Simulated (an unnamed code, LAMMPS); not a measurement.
# Gaps and forces of amorphous 47In2O3-53ZnO (mol %) (65 atoms) up the ladder of functionals

Aim: see how levels and forces of amorphous 47In2O3-53ZnO (mol %) (65 atoms) change from semilocal to hybrid functionals, and at what cost.

Calculated with the unnamed code; Kohn-Sham DFT, PBE, PAW (set soft_2), plane waves.

This is a report of a sequence of runs, with most program output left out.

## 1. Starting point

The cell holds 65 atoms: 18 In, 10 Zn and 37 O. Cell: a = 9.564 Å, b = 9.564 Å, c = 9.564 Å, α = 90.0°, β = 90.0°, γ = 90.0°. 65 atoms (18 Sc, 10 Zn, 37 O) placed at random at 4.13 g/cm³, melted at 5000 K for 10 ps at fixed volume with the Morse and Coulomb pair potential with partial charges (Pedone, Malavasi, Menziani, Cormack and Segre, J. Phys. Chem. B 110, 11780 (2006)). Quenched from 5000 K to 300 K at 1000 K/ps and fixed volume, held 10 ps at zero pressure, then minimised at fixed cell. Then Sc was replaced by In and the cell scaled by 1.027 (the potential has no terms for the new elements, so the cell is a start for a DFT relaxation).

Before any run, some limits are plain. The quench rate of 1000 K/ps far exceeds what a furnace or splat quench reaches, so expect more defects and frozen-in strain than in a real sample. The starting topology of bonds comes from the classical model, and needn't be the one that DFT or experiment would give. Only the Γ point is sampled, in a cell whose shortest periodic width is 10 Å.

## 2. How the cell was made

A classical potential supplies the starting structure, since it reaches far longer times than DFT.

This step: classical MD, Morse and Coulomb pair potential with partial charges (Pedone, Malavasi, Menziani, Cormack and Segre, J. Phys. Chem. B 110, 11780 (2006)) (LAMMPS 22 Jul 2025 - Update 4).

in.lmp reads:

```
# melt-quench of Sc18Zn10O37
units metal
atom_style charge
boundary p p p
region box block 0 9.3798 0 9.3798 0 9.3798
create_box 3 box
mass 1 44.9559   # Sc
mass 2 65.3800   # Zn
mass 3 15.9990   # O
create_atoms 1 random 18 57950 NULL overlap 1.5 maxtry 2000
create_atoms 2 random 10 57957 NULL overlap 1.5 maxtry 2000
create_atoms 3 random 37 57964 NULL overlap 1.5 maxtry 2000
pair_style hybrid/overlay pedone 5.5 coul/long 8.0
pair_coeff * * coul/long
pair_coeff 1 3 pedone 0.000333 3.144445 3.200000 2.6   # Sc-O
pair_coeff 2 3 pedone 0.001221 3.150679 2.851850 1   # Zn-O
pair_coeff 3 3 pedone 0.042395 1.379316 3.618701 22   # O-O
set type 1 charge 1.8
set type 2 charge 1.2
set type 3 charge -1.2
kspace_style pppm 1.0e-4
neigh_modify delay 0 every 1 check yes
thermo_style custom step time temp pe press density
thermo_modify norm yes
timestep 0.002
thermo 100
min_style cg
minimize 1e-4 1e-4 200 2000
reset_timestep 0
velocity all create 5000 57951 mom yes dist gaussian
fix lim all nve/limit 0.05
fix lan all langevin 5000 5000 0.2 57952 zero yes
thermo 500
run 1000 post no
# [... 10 lines left out ...]
thermo 1666
fix md all npt temp 300 300 0.2 iso 0 0 2
run 5000 post no
unfix md
thermo 100
min_style cg
minimize 0 1e-3 2000 20000
write_dump all custom glass.dump id type xs ys zs modify sort id
```

Run with:

```sh
lmp -in in.lmp -log none -nocite
```

## 3. Plane-wave single point

The first run fixes the reference, at a cutoff of 420 eV.

input.yaml reads:

```yaml
crystal:
  lattice:
    - [9.56425, 0.0, 0.0]
    - [0.0, 9.56425, 0.0]
    - [0.0, 0.0, 9.56425]
  atoms:
    - { symbol: In, position: [0.87174, 0.37276, 0.95883] }
    - { symbol: In, position: [0.20309, 0.63465, 0.56456] }
    - { symbol: In, position: [0.26121, 0.53701, 0.92857] }
    - { symbol: In, position: [0.12684, 0.90958, 0.38472] }
    - { symbol: In, position: [0.97298, 0.69944, 0.90118] }
    - { symbol: In, position: [0.73193, 0.3909, 0.3653] }
    - { symbol: In, position: [0.92256, 0.96555, 0.08243] }
    - { symbol: In, position: [0.44367, 0.20415, 0.88692] }
[... 53 atom lines left out ...]
    - { symbol: O, position: [0.73653, 0.06604, 0.64337] }
    - { symbol: O, position: [0.40506, 0.16538, 0.10526] }
    - { symbol: O, position: [0.89521, 0.32161, 0.74526] }
    - { symbol: O, position: [0.26558, 0.8493, 0.55935] }
kpoints:
  mp_grid: { grid: [1, 1, 1] }
hamiltonian:
  xc: pbe
scf:
  occupations: { method: fermi_dirac, width: 0.025 }
output:
  forces: true
  stress: true
  populations: true
  dos:
    method: { smearing: { sigma: 0.08 } }
    de: 0.1
    projected: { site_lists: { In: [In], O: [O], Zn: [Zn] } }
  eigenvalues: true
  write_density: true
  write_potential: true
  volumetric_format: npy
```

Run with:

```sh
dft run input.yaml --threads 4 --pin off --max-ram 8192MiB --backend cpu --events-out ev --progress --plain --runs-dir out
```

The job ended after 13 s (4 threads of Intel Xeon Platinum 8375C at 2.90GHz (Ice Lake), shared host; peak memory 1.4 GiB).

Read from the output:

```yaml
free_energy: -154939.5230 eV
free_energy_per_atom: -2383.6850 eV/atom
scf_cycles: 12
pressure: 0.775 GPa
r_m_s_force_component: 0.3016 eV/Å
longest_force: 1.033 eV/Å
fermi_energy: 7.895 eV
spacing_of_highest_filled_and_lowest_empty_level: 0.1629 eV
levels_partly_filled_by_over_2_per_cent: 2
spilling_of_the_projection: 0.004919
```

The r.m.s. force component of 0.30 eV/Å and the pressure of 0.77 GPa set the scale for the differences below.

## 4. Functional HSE06

HSE06 mixes in a quarter of exact exchange at short range, which counters self-interaction, at a higher cost.

This step: Kohn-Sham DFT, HSE06, PAW (set soft_2), plane waves (unnamed code).

input.yaml, as its differences from that of step 3:

```diff
@@ -10,3 +10,3 @@
 hamiltonian:
-  xc: pbe
+  xc: hse06
 scf:
@@ -22,4 +22 @@
   eigenvalues: true
-  write_density: true
-  write_potential: true
-  volumetric_format: npy
```

Elapsed: 2.7 min, on 4 threads; peak memory 3 GiB; 9.9 min of CPU time.

The program notes that the gap was narrow in the semilocal warm-up, the exchange threshold is loose for the stress and the SCF threshold is loose for the stress.

Forces differ from the reference by 114 meV/Å r.m.s., 38 % of their size; the pressure by -6.2 GPa and the gap by +1.3 eV. It took 2.7 min and 25 cycles; the reference's time can't be set against it, since the two runs asked for unlike analyses.

Read from the output:

```
free energy                                      : -155002.2550 eV
free energy per atom                             : -2384.6501 eV/atom
SCF cycles                                       : 25
pressure                                         : -5.444 GPa
r.m.s. force component                           : 0.3002 eV/Å
longest force                                    : 1.019 eV/Å
Fermi energy                                     : 7.563 eV
gap (highest filled to lowest empty level) : 1.486 eV
spilling of the projection                       : 0.005173
```

Length of the force by element and coordination:

| element | coordination | atoms | mean length of the force (eV/Å) | spread | least | most |
| --- | --- | --- | --- | --- | --- | --- |
| In | all | 18 | 0.588 | 0.244 | 0.0563 | 1.02 |
| In | 5 | 12 | 0.588 | 0.238 | 0.0563 | 0.931 |
| In | 6 | 6 | 0.587 | 0.254 | 0.256 | 1.02 |
| O | all | 37 | 0.428 | 0.183 | 0.0554 | 0.829 |
| O | 3 | 9 | 0.377 | 0.247 | 0.0554 | 0.829 |
| O | 4 | 25 | 0.435 | 0.152 | 0.128 | 0.763 |
| O | 5 | 3 | 0.519 | 0.141 | 0.324 | 0.651 |
| Zn | all | 10 | 0.419 | 0.228 | 0.0771 | 0.776 |
| Zn | 4 | 5 | 0.538 | 0.201 | 0.192 | 0.776 |
| Zn | 5 | 4 | 0.355 | 0.170 | 0.196 | 0.635 |
| Zn | 6 | 1 | 0.0771 | 0 | 0.0771 | 0.0771 |

Löwdin charges by element and coordination (they lack the spilled electrons, 0.046 e an atom on average):

```
element  coordination  atoms  mean charge (e)  spread   least    most
     In           all     18             1.20  0.0489    1.09    1.27
     In             5     12             1.21  0.0413    1.14    1.27
     In             6      6             1.17  0.0543    1.09    1.24
      O           all     37           -0.914   0.074   -1.09  -0.796
      O             3      9           -0.874   0.064  -0.965  -0.803
      O             4     25           -0.921  0.0731   -1.09  -0.796
      O             5      3           -0.981  0.0332   -1.01  -0.934
     Zn           all     10             1.52  0.0133    1.51    1.55
     Zn             4      5             1.52  0.0107    1.51    1.54
     Zn             5      4             1.53  0.0124    1.51    1.55
     Zn             6      1             1.54       0    1.54    1.54
```

States in the cell by windows of 1 eV, zero at the Fermi level; the larger projections on atomic orbitals stand beside the total:

| from (eV) | to (eV) | total | O p | Zn d | In d |
| --- | --- | --- | --- | --- | --- |
| -18 | -16 | 0.0 | 0.0 | 0.0 | 0.0 |
| -16 | -15 | 79.4 | 1.4 | 0.0 | 77.1 |
| -15 | -14 | 91.1 | 1.3 | 0.1 | 86.2 |
| -14 | -13 | 9.4 | 0.2 | 0.0 | 7.9 |
| -13 | -9 | 0.0 | 0.0 | 0.0 | 0.0 |
| -9 | -8 | 6.6 | 1.3 | 4.7 | 0.0 |
| -8 | -7 | 74.3 | 8.2 | 63.2 | 0.2 |
| -7 | -6 | 38.2 | 11.2 | 21.4 | 0.2 |
| -6 | -5 | 29.3 | 18.2 | 3.6 | 0.3 |
| -5 | -4 | 33.4 | 24.5 | 1.9 | 0.4 |
| -4 | -3 | 38.2 | 31.7 | 1.4 | 0.5 |
| -3 | -2 | 54.5 | 48.7 | 1.6 | 0.7 |
| -2 | -1 | 42.5 | 39.1 | 1.3 | 0.6 |
| -1 | 0 | 5.0 | 4.7 | 0.1 | 0.0 |
| 0 | 1 | 2.0 | 0.1 | 0.0 | 0.0 |
| 1 | 3 | 0.0 | 0.0 | 0.0 | 0.0 |
| 3 | 4 | 5.2 | 1.5 | 0.0 | 0.0 |
| 4 | 5 | 10.7 | 2.7 | 0.0 | 0.0 |

The curve was stored every 0.10 eV, coarse against its broadening of 0.08 eV, so these counts are rough.

Between -21 and -18 eV lie 74 more states.

The levels nearest the highest filled one (over half full), pooled over k-points and spins:

```
level less the highest filled one (eV)  occupation
                                -0.474           2
                                -0.430           2
                                -0.336           2
                                -0.204           2
                                -0.128           2
                                     0           2
                                  1.49           0
                                  4.45           0
                                  4.55           0
                                  4.79           0
                                  4.87           0
                                  4.89           0
```

## 5. Functional r2SCAN (500 eV)

The meta-GGA r2SCAN uses the kinetic energy density as well as the density and its gradient. Besides, the cutoff goes from 420 to 500 eV.

This step: Kohn-Sham DFT, r2SCAN, PAW (set soft_2), plane waves (unnamed code).

input.yaml, as its differences from that of step 4:

```diff
@@ -10,3 +10,3 @@
 hamiltonian:
-  xc: hse06
+  xc: r2scan
 scf:
```

The job ended after 24 s (4 threads; peak memory 2.6 GiB).

Forces differ from the reference by 70 meV/Å r.m.s., 23 % of their size; the pressure by -5.9 GPa and the gap by +0.30 eV. It took 24 s and 11 cycles; the reference's time can't be set against it, since the two runs asked for unlike analyses.

## 6. Functional LDA

LDA has no gradient correction and tends to overbind.

This step: Kohn-Sham DFT, LDA, PAW (set soft_2), plane waves (unnamed code).

input.yaml, as its differences from that of step 5:

```diff
@@ -10,3 +10,3 @@
 hamiltonian:
-  xc: r2scan
+  xc: lda
 scf:
```

Run time: 9.4 s. Hardware: 4 threads; peak memory 1.3 GiB.

Forces differ from the reference by 118 meV/Å r.m.s., 39 % of their size; the pressure by -10 GPa and the gap by -0.037 eV.

## 7. Functional PBE0

PBE0 mixes in a quarter of exact exchange at all ranges.

This step: Kohn-Sham DFT, PBE0, PAW (set soft_2), plane waves (unnamed code).

input.yaml, as its differences from that of step 6:

```diff
@@ -10,3 +10,3 @@
 hamiltonian:
-  xc: lda
+  xc: pbe0
 scf:
```

Run time: 3 min. Hardware: 4 threads; peak memory 3 GiB.

Forces differ from the reference by 114 meV/Å r.m.s., 38 % of their size; the pressure by -6.4 GPa and the gap by +2.1 eV. It took 3 min and 33 cycles; the reference's time can't be set against it, since the two runs asked for unlike analyses.

## 8. Functional PBEsol

PBEsol restores the gradient expansion of exchange for slowly varying densities and usually gives shorter bonds in solids than PBE.

This step: Kohn-Sham DFT, PBEsol, PAW (set soft_2), plane waves (unnamed code).

input.yaml, as its differences from that of step 7:

```diff
@@ -10,3 +10,3 @@
 hamiltonian:
-  xc: pbe0
+  xc: pbesol
 scf:
```

It took 9.2 s on 4 threads; peak memory 1.4 GiB; 33 s of CPU time.

Forces differ from the reference by 59 meV/Å r.m.s., 20 % of their size; the pressure by -5.5 GPa and the gap by -0.025 eV.

## 9. Functional B3LYP

B3LYP mixes in a fifth of exact exchange at all ranges, with LYP correlation.

This step: Kohn-Sham DFT, B3LYP, PAW (set soft_2), plane waves (unnamed code).

input.yaml, as its differences from that of step 8:

```diff
@@ -10,3 +10,3 @@
 hamiltonian:
-  xc: pbesol
+  xc: b3lyp
 scf:
```

Elapsed: 2.4 min, on 4 threads; peak memory 3 GiB.

Forces differ from the reference by 82 meV/Å r.m.s., 27 % of their size; the pressure by -1.8 GPa and the gap by +1.6 eV. It took 2.4 min and 25 cycles; the reference's time can't be set against it, since the two runs asked for unlike analyses.

## 10. Changed: scf.algorithm = "density_mixing"

Changed here: scf.algorithm = "density_mixing".

This step: Kohn-Sham DFT, PBE, PAW (set soft_2), plane waves (unnamed code).

input.yaml, the sections that differ from step 9:

```yaml
hamiltonian:
  xc: pbe
scf:
  occupations: { method: fermi_dirac, width: 0.025 }
  algorithm: density_mixing
output:
  forces: true
  stress: true
  populations: true
  dos:
    method: { smearing: { sigma: 0.15 } }
    de: 0.1
    projected: { site_lists: { In: [In], O: [O], Zn: [Zn] } }
  eigenvalues: true
# crystal, kpoints: as in step 9
```

Elapsed: 8.8 s, on 4 threads; peak memory 1.4 GiB.

Forces differ from the reference by 0.001 meV/Å r.m.s., 2.0e-4 % of their size. The change had no effect here: energy, forces and cycles are those of the reference.

## 11. What each setting buys

Each row is set against the plane-wave reference (Kohn-Sham DFT, PBE, PAW (set soft_2), plane waves; r.m.s. force component 0.302 eV/Å). Energies are set beside the reference only for runs with its functional, potentials and electron count. Times are for 4 threads of Intel Xeon Platinum 8375C at 2.90GHz (Ice Lake), shared host. The reference's time includes grids, which some other runs skip.

```csv
run,"Δ force, r.m.s. (meV/Å)",share of r.m.s. force (%),Δ energy (meV/atom),Δ pressure (GPa),Δ gap (eV),cycles,time,host memory (GiB)
reference,-,-,-,-,-,12,13 s,1.4
functional HSE06,114,37.9,-,-6.22,1.32,25,2.7 min,3.0
functional r2SCAN (500 eV),70.0,23.2,-,-5.93,0.298,11,24 s,2.6
functional LDA,118,39.0,-,-10.2,-0.0367,16,9.4 s,1.3
functional PBE0,114,37.8,-,-6.38,2.05,33,3 min,3.0
functional PBEsol,58.9,19.5,-,-5.49,-0.0255,15,9.2 s,1.4
functional B3LYP,81.9,27.2,-,-1.79,1.64,25,2.4 min,3.0
scf.algorithm = "density_mixing",0.001,2.0e-4,0,0,0,12,8.8 s,1.4
```

## 12. What the reference run shows

The comparisons rest on this run, so its electronic structure is set out here.

Neighbours are counted within 2.58 Å (O-In), 2.50 Å (O-Zn).

Length of the force by element and coordination:

| element | coordination | atoms | mean length of the force (eV/Å) | spread | least | most |
| --- | --- | --- | --- | --- | --- | --- |
| In | all | 18 | 0.519 | 0.239 | 0.0868 | 1.03 |
| In | 5 | 12 | 0.515 | 0.201 | 0.205 | 0.902 |
| In | 6 | 6 | 0.526 | 0.301 | 0.0868 | 1.03 |
| O | all | 37 | 0.482 | 0.192 | 0.195 | 0.823 |
| O | 3 | 9 | 0.406 | 0.232 | 0.210 | 0.791 |
| O | 4 | 25 | 0.49 | 0.166 | 0.195 | 0.823 |
| O | 5 | 3 | 0.640 | 0.151 | 0.429 | 0.772 |
| Zn | all | 10 | 0.397 | 0.184 | 0.132 | 0.659 |
| Zn | 4 | 5 | 0.475 | 0.189 | 0.132 | 0.659 |
| Zn | 5 | 4 | 0.358 | 0.131 | 0.181 | 0.55 |
| Zn | 6 | 1 | 0.161 | 0 | 0.161 | 0.161 |

Löwdin charges by element and coordination (they lack the spilled electrons, 0.044 e an atom on average):

```
element  coordination  atoms  mean charge (e)  spread   least    most
     In           all     18             1.09  0.0491   0.991    1.16
     In             5     12             1.10  0.0404    1.04    1.16
     In             6      6             1.07  0.0574   0.991    1.14
      O           all     37           -0.853  0.0735   -1.03  -0.739
      O             3      9           -0.809  0.0603  -0.882  -0.744
      O             4     25           -0.861  0.0724   -1.03  -0.739
      O             5      3           -0.921  0.0333  -0.952  -0.875
     Zn           all     10             1.47  0.0149    1.45    1.50
     Zn             4      5             1.47  0.0137    1.45    1.49
     Zn             5      4             1.48  0.0142    1.46    1.50
     Zn             6      1             1.49       0    1.49    1.49
```

States in the cell by windows of 1 eV, zero at the Fermi level; the larger projections on atomic orbitals stand beside the total:

```csv
from (eV),to (eV),total,O p,Zn d,In p,O s,In d
-18,-17,45.7,0.1,0.2,4.9,35.0,3.7
-17,-16,21.0,0.1,0.2,1.9,16.5,1.8
-16,-14,0.0,0.0,0.0,0.0,0.0,0.0
-14,-13,82.6,1.6,0.0,0.2,0.6,80.1
-13,-12,90.9,1.4,0.1,0.6,3.3,85.3
-12,-11,6.5,0.1,0.0,0.1,0.9,5.3
-11,-7,0.0,0.0,0.0,0.0,0.0,0.0
-7,-6,16.2,6.6,6.0,0.5,0.3,0.2
-6,-5,72.5,16.7,49.1,1.6,0.6,0.4
-5,-4,56.1,17.5,30.7,2.0,0.8,0.4
-4,-3,37.6,23.9,5.9,3.8,0.9,0.4
-3,-2,43.7,35.1,2.8,3.3,0.6,0.6
-2,-1,57.7,50.7,2.8,1.7,0.4,0.8
-1,0,38.5,34.6,1.9,0.4,0.2,0.5
0,1,1.7,0.2,0.0,0.0,0.4,0.0
1,2,0.0,0.0,0.0,0.0,0.0,0.0
2,3,2.7,0.9,0.0,0.4,0.3,0.0
3,4,12.3,3.8,0.0,2.2,1.3,0.0
4,5,19.8,5.2,0.0,4.1,1.6,0.0
```

The curve was stored every 0.10 eV, coarse against its broadening of 0.08 eV, so these counts are rough.

Between -19 and -18 eV lie 7 more states.

The levels nearest the highest filled one (over half full), pooled over k-points and spins:

```csv
level less the highest filled one (eV),occupation
-0.381,2
-0.322,2
-0.252,2
-0.198,2
-0.0605,1.99
0,1.93
0.163,0.077
3.01,0
3.12,0
3.32,0
3.40,0
3.42,0
```

(Part 1 of 2 ends here.)

[Logs are printed without paths, hosts, clocks, repeated set-up lines and the standing remarks that a program may print on its own settings, such as how far it seeks lower states.]

[Hosts, paths, dates, database ids (printed as entryN), source tags and the programs' standing remarks are cut or masked in the printed files.]
